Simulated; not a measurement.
## GeRh (Pnma): phonon-mediated transition temperature

Wanted: λ, ω_log and Tc of GeRh (Pnma). The cell shown first is a relaxed one, from steps not shown here.

Main program and level: unnamed code; DFT LDA, scalar-relativistic, plane waves, PAW; PAW set soft_1.

**What experiment says.**

“Strong Electron-Phonon Coupling Superconductivity Induced by a Low-lying Phonon in IrGe” (2018, arxiv:1803.07238) quotes from earlier work for RhGe (bulk crystal): superconducting transition temperature (previously reported Tc) 0.96 K.

Most raw output is cut from this account.

## Step 1: The cell after earlier relaxation steps

The structure is orthorhombic, space group Pnma (No. 62). Conventional cell: a = 5.584 Å, b = 3.317 Å, c = 6.301 Å, α = 90.00°, β = 90.00°, γ = 90.00°. Nearest to Ge lie 6 Rh at 2.45 to 2.53 Å. Rh has 6 Ge at 2.45 to 2.53 Å nearest. Farther neighbours are not listed.

## Step 2: Resistivity: q 2×2×1, k 4×6×4, scattering 8×12×8

The run that gives the couplings also evaluates McMillan's and Allen and Dynes's formulas and, where asked, the Eliashberg equations, over a range of μ*.

Input file input.yaml:

```yaml
crystal:
  lattice:
    - [5.583555211, 0.0, 0.0]
    - [0.0, 3.3170232421, 0.0]
    - [0.0, 0.0, 6.3010466625]
  atoms:
    - { symbol: Ge, position: [0.8073698387, 0.75, 0.568514045] }
    - { symbol: Ge, position: [0.1926301613, 0.25, 0.431485955] }
    - { symbol: Ge, position: [0.6926301613, 0.25, 0.068514045] }
    - { symbol: Ge, position: [0.3073698387, 0.75, 0.931485955] }
    - { symbol: Rh, position: [0.9936853515, 0.75, 0.2024967027] }
    - { symbol: Rh, position: [0.0063146485, 0.25, 0.7975032973] }
    - { symbol: Rh, position: [0.5063146485, 0.25, 0.7024967027] }
    - { symbol: Rh, position: [0.4936853515, 0.75, 0.2975032973] }
kpoints:
  mp_grid: { grid: [4, 6, 4] }
hamiltonian:
  xc: lda
  pseudopotentials: { kind: paw, paw: { folder: soft_1 }, xc_functional: pbe }
scf:
  occupations: { method: methfessel_paxton, width: 0.2 }
output:
  eigenvalues: true
phonons:
  method: dfpt
  qmesh: [2, 2, 1]
  temperatures: { t_max: 1000, t_step: 50 }
  qpath:
    path:
      - [[0.0, 0.0, 0.0], [0.5, 0.0, 0.0], [0.5, 0.5, 0.0], [0.0, 0.5, 0.0], [0.0, 0.0, 0.0], [0.0, 0.0, 0.5], [0.5, 0.0, 0.5], [0.5, 0.5, 0.5], [0.0, 0.5, 0.5], [0.0, 0.0, 0.5]]
      - [[0.5, 0.0, 0.0], [0.5, 0.0, 0.5]]
      - [[0.0, 0.5, 0.0], [0.0, 0.5, 0.5]]
      - [[0.5, 0.5, 0.0], [0.5, 0.5, 0.5]]
    npoints: 10
  electrical_resistivity:
    mesh: [8, 12, 8]
    temperatures: [20.0, 50.0, 80.0, 100.0, 150.0, 200.0, 273.0, 300.0, 400.0, 500.0, 600.0, 800.0]
  superconductivity: { mesh: [8, 12, 8] }
```

Command:

```bash
$ dft run input.yaml --threads 8 --pin off --max-ram 20480MiB --backend cpu --events-out ev --progress --plain --runs-dir out
```

Elapsed: 5.8 min, on 8 threads of Arm Neoverse V2, shared host; peak memory 2.6 GiB.

Numbers from this step:

- volume per atom: 14.59 Å³/atom
- metallic on mesh: yes
- gap on the k-mesh: 0 eV
- zero point energy: 0.2633 eV/cell
- share of imaginary modes in the plain interpolation between solved wavevectors: 0
- highest frequency, solved or plainly interpolated: 273.6 cm⁻¹
- Debye temperature (second moment): 348 K
- resistivity at 300 K: 59.36 μΩ cm, mean of the axes
- coupling constant λ: 0.6
- density of states at the Fermi level: 1.884 states/eV a spin and cell
- log mean phonon energy ħω_log: 11.66 meV
- transport coupling constant λ_tr: 0.6356, 0.6043, 0.6835 (xx, yy, zz)
- Drude plasma energy: 2.568, 5.973, 3.558 eV (xx, yy, zz)
- resistivity times mean free path: 29.85, 7.205, 17.94 × 10⁻¹⁶ Ω m² (xx, yy, zz)
- second-moment phonon energy ħω₂: 16.02 meV

Transition temperatures:

```
  μ*  McMillan Tc (K)  Allen–Dynes Tc (K)  isotropic Fermi-surface Tc (K)  isotropic full bandwidth Tc (K)  anisotropic Fermi-surface Tc (K)  anisotropic full bandwidth Tc (K)  anisotropic narrow window Tc (K)
0.08             3.78                3.92                            3.51                             3.51                              4.06                               4.06                              4.06
 0.1             3.09                3.19                            2.79                             2.79                              3.34                               3.34                              3.34
0.12             2.47                2.54                            2.16                             2.16                              2.71                               2.71                              2.71
0.13             2.18                2.24                            1.88                             1.88                              2.43                               2.42                              2.43
0.14             1.91                1.96                            1.62                             1.62                              2.16                               2.16                              2.16
0.16             1.42                1.46                            1.18                             1.18                               1.7                                1.7                               1.7
 0.2             0.68               0.694                           0.558                            0.555                                 1                              0.998                                 1
```

## Step 3: Coupling and resistivity: scattering mesh 12×16×8

The next rung changes the scattering mesh, which samples the Fermi surface.

Changes to input.yaml since step 2:

```diff
@@ -35,4 +35,4 @@
   electrical_resistivity:
-    mesh: [8, 12, 8]
+    mesh: [12, 16, 8]
     temperatures: [20.0, 50.0, 80.0, 100.0, 150.0, 200.0, 273.0, 300.0, 400.0, 500.0, 600.0, 800.0]
-  superconductivity: { mesh: [8, 12, 8] }
+  superconductivity: { mesh: [12, 16, 8] }
```

Elapsed: 7.3 min, on 8 threads; peak memory 5 GiB.

Numbers from this step:

```yaml
resistivity_at_300_k: 60.73 μΩ cm, mean of the axes
coupling_constant_lambda: 0.6218
density_of_states_at_the_fermi_level: 1.902 states/eV a spin and cell
log_mean_phonon_energy_omega_log: 11.48 meV
transport_coupling_constant_lambda_tr: 0.638, 0.609, 0.688 (xx, yy, zz)
drude_plasma_energy: 2.622, 5.876, 3.468 eV (xx, yy, zz)
resistivity_times_mean_free_path: 28.89, 7.132, 18.86 × 10⁻¹⁶ Ω m² (xx, yy, zz)
second_moment_phonon_energy_omega: 15.86 meV
```

Transition temperatures:

```
  μ*  McMillan Tc (K)  Allen–Dynes Tc (K)  isotropic Fermi-surface Tc (K)  isotropic full bandwidth Tc (K)  anisotropic Fermi-surface Tc (K)  anisotropic full bandwidth Tc (K)  anisotropic narrow window Tc (K)
0.08             4.09                4.25                            3.82                             3.83                              4.39                               4.38                              4.38
 0.1             3.39                 3.5                            3.06                             3.07                              3.65                               3.64                              3.64
0.12             2.74                2.82                            2.41                             2.41                                 3                               2.99                              2.99
0.13             2.44                2.51                            2.11                             2.12                               2.7                               2.69                              2.69
0.14             2.15                2.22                            1.84                             1.85                              2.43                               2.42                              2.42
0.16             1.64                1.68                            1.37                             1.37                              1.94                               1.93                              1.93
 0.2            0.832               0.851                           0.683                            0.684                              1.18                               1.17                              1.18
```

Eliashberg function α²F against phonon energy; read off at these points:

```
phonon energy (meV)     α²F  α²F tr
                0.1       0       0
                0.9       0       0
                2.0  2.0e-4  1.0e-4
                2.8  9.0e-4  5.0e-4
                3.8  0.0023  0.0017
                4.6  0.0097  0.0095
                5.7   0.240   0.277
                6.2   0.285   0.321
                6.5   0.258   0.284
                7.3   0.184   0.192
                8.3   0.182   0.175
                9.1   0.171   0.163
               10.2   0.220   0.205
               10.5   0.236   0.218
               11.0   0.197   0.192
               12.1   0.148   0.160
               12.9   0.108   0.122
               13.6  0.0376  0.0403
               14.7  0.0998   0.110
               15.5   0.115   0.124
               16.6   0.111   0.120
               17.4   0.157   0.171
               18.4   0.168   0.184
               18.9   0.250   0.271
               19.2   0.124   0.131
               20.3  0.0981  0.0976
               21.1   0.110   0.114
               21.9   0.102   0.106
               22.9   0.142   0.129
               23.7   0.133   0.122
               24.8   0.130   0.126
               25.3   0.290   0.288
               25.6   0.215   0.217
               26.6  0.0651  0.0622
               27.4   0.101   0.102
               28.2   0.085   0.088
               29.3   0.150   0.155
               30.1   0.181    0.17
               31.1   0.192   0.184
               31.7   0.293   0.307
               31.9   0.174   0.186
               33.0   0.117   0.110
               33.8  0.0273  0.0273
```

The Eliashberg function α²F has structure finer than the step of the table below, so its rows give means over 1 meV, whole bins alone (the curve runs from 0.132 to 33.8 meV). Peaks (meV: height): α²F 6.2: 0.285, 10.5: 0.236, 17.6: 0.176, 18.9: 0.250, 25.3: 0.290, 29.8: 0.199, 31.7: 0.293; Ge 6.2: 0.0935, 17.9: 0.0694, 18.9: 0.0842, 23.2: 0.099, 25.3: 0.174, 29.8: 0.143, 31.7: 0.189; Rh 6.2: 0.192, 10.5: 0.166, 16.0: 0.113, 17.6: 0.117, 18.9: 0.166, 25.3: 0.115, 31.7: 0.104.

Table of Eliashberg function α²F by phonon energy; means over each step:

```
phonon energy (meV)      α²F       Ge       Rh
                  1   2.1e-6        0        0
                  2   2.7e-4   8.9e-5   1.3e-4
                  3  0.00118   4.9e-4   7.1e-4
                  4  0.00313  0.00120  0.00190
                  5   0.0954   0.0319   0.0635
                  6    0.260   0.0856    0.174
                  7    0.205   0.0664    0.138
                  8    0.185   0.0590    0.126
                  9    0.174   0.0546    0.120
                 10    0.205   0.0625    0.142
                 11    0.204   0.0609    0.143
                 12    0.157   0.0472    0.109
                 13   0.0926   0.0279   0.0647
                 14   0.0757   0.0214   0.0543
                 15    0.101   0.0279   0.0732
                 16    0.130   0.0362   0.0939
                 17    0.127   0.0400   0.0871
                 18    0.157   0.0591   0.0982
                 19    0.168   0.0639    0.104
                 20   0.0946   0.0454   0.0492
                 21    0.110   0.0595   0.0503
                 22    0.104   0.0508   0.0528
                 23    0.138   0.0810   0.0573
                 24    0.118   0.0748   0.0433
                 25    0.196    0.119   0.0772
                 26    0.116   0.0701   0.0460
                 27   0.0775   0.0495   0.0280
                 28   0.0895   0.0604   0.0291
                 29    0.135   0.0954   0.0396
                 30    0.186    0.130   0.0558
                 31    0.189    0.118   0.0710
                 32    0.196    0.120   0.0756
                 33    0.124   0.0584   0.0654
```

Anisotropic full-bandwidth solution, weighted at the Fermi level. Gaps:

```
 mu*  T (K)  mean gap (meV)  5 % (meV)  95 % (meV)  mean Z
 0.1   0.91           0.513      0.318       0.679    1.62
 0.1   1.82           0.486        0.3       0.643    1.62
 0.1   2.73            0.39      0.238       0.515    1.62
 0.1   3.27           0.263       0.16       0.346    1.62
0.13  0.673           0.367      0.207       0.501    1.62
0.13   1.35           0.346      0.194       0.473    1.62
0.13   2.02           0.276      0.153       0.377    1.62
0.13   2.42           0.186      0.102       0.253    1.62
0.16  0.482           0.253      0.126       0.358    1.62
0.16  0.964           0.239      0.118       0.337    1.62
0.16   1.45           0.189     0.0926       0.267    1.62
0.16   1.74           0.127     0.0616       0.178    1.62
```

The dTc/da2F by phonon energy:

```
phonon energy (meV)  dTc/da2F (K/meV)
                  2                 -
                  3              4.74
                  4              4.27
                  5              3.84
                  6              3.49
                  7              3.19
                  8              2.93
                  9              2.71
                 10              2.51
                 11              2.34
                 12              2.19
                 13              2.05
                 14              1.93
                 15              1.83
                 16              1.72
                 17              1.64
                 18              1.55
                 19              1.48
                 20              1.41
                 21              1.34
                 22              1.28
                 23              1.23
                 24              1.18
                 25              1.13
                 26              1.09
                 27              1.05
                 28              1.01
                 29             0.973
                 30             0.940
                 31             0.907
                 32             0.876
                 33             0.848
```

Share of the Fermi-level states against lambda of a state:

```
lambda of a state  share of the Fermi-level states
            0.291                            0.018
            0.363                           0.0589
            0.435                           0.0981
            0.506                            0.183
            0.578                            0.214
            0.649                            0.101
            0.721                            0.161
            0.793                           0.0668
            0.864                           0.0566
            0.936                                0
            1.010                           0.0141
            1.080                           0.0077
            1.150                           0.0067
            1.220                                0
            1.290                                0
            1.370                                0
            1.440                                0
            1.510                            0.001
            1.580                           0.0016
            1.650                           0.0095
            1.720                                0
            1.790                           5.0e-4
            1.870                                0
            1.940                           0.0016
```

## Step 4: What came out

- meshes: q 2×2×1, k 4×6×4, scattering 12×16×8
- coupling constant λ: 0.622
- log mean phonon energy ħω_log: 11.5 meV
- Allen–Dynes Tc at μ* = 0.1: 3.5 K
- Allen–Dynes Tc at μ* = 0.13: 2.51 K
- anisotropic Eliashberg Tc at μ* = 0.1: 3.64 K
- anisotropic Eliashberg Tc at μ* = 0.13: 2.69 K

**Reading.** In the last run (LDA, q 2×2×1, k 4×6×4, scattering 12×16×8), with λ = 0.62 and ħω_log = 11.5 meV, Tc at μ* = 0.13 is 2.4 K by McMillan's formula, 2.5 K by Allen and Dynes's and 2.7 K by the anisotropic Eliashberg equations. Allen and Dynes's formula meets the measured 0.96 K at μ* near 0.19. Raising μ* from 0.10 to 0.16 lowers the Allen–Dynes value from 3.5 to 1.7 K. The mean gap at a quarter of Tc gives 2Δ/k_B Tc = 3.17, against 3.53 in weak-coupling theory. The gap spreads from 0.21 to 0.50 meV over nine tenths of the Fermi surface. By the run's own test λ is not converged in the fine mesh: it moves by 10 % between the two finest. The run's transport test calls it not converged in the mesh; ρ(300 K) moves by 11 % in the component that moves most. λ of these runs moves by 10 to 11 % between their two finest meshes, and Tc by more, so small gaps between the runs or to the measured value rank nothing. These meshes are coarse. Over the runs, λ takes the values 0.6 and 0.622, in the order shown. The q mesh has one point along an axis, so branches along it are rough.  μ* is a typed number, phonons are harmonic, and spin fluctuations are left out; at μ* = 0.13 McMillan's formula turns 1 % in λ into about 3.5 % in Tc.

Computed beside measured:

```
                                                   quantity  measured  Allen–Dynes, LDA, q 2×2×1, fine 8×12×8  Eliashberg, LDA, q 2×2×1, fine 8×12×8  Allen–Dynes, LDA, q 2×2×1, fine 12×16×8  Eliashberg, LDA, q 2×2×1, fine 12×16×8
superconducting transition temperature (μ* = 0.13) (kelvin)      0.96                         2.24 (+133.3 %)                        2.42 (+152.1 %)                          2.51 (+161.5 %)                         2.69 (+180.2 %)
```

Measured values from arxiv:1803.07238 (2018).

How well it matches: For the superconducting transition temperature, of the levels listed nearest comes Allen–Dynes, LDA, q 2×2×1, fine 8×12×8 (+133.3 %, a clear miss) and farthest Eliashberg, LDA, q 2×2×1, fine 12×16×8 (+180.2 %, a clear miss). Limits of convergence are named above.

[Logs are printed without paths, hosts, clocks, repeated set-up lines and the standing remarks that a program may print on its own settings, such as how far it seeks lower states.]

[Hosts, paths, dates, database ids (printed as entryN), source tags and the programs' standing remarks are cut or masked in the printed files.]
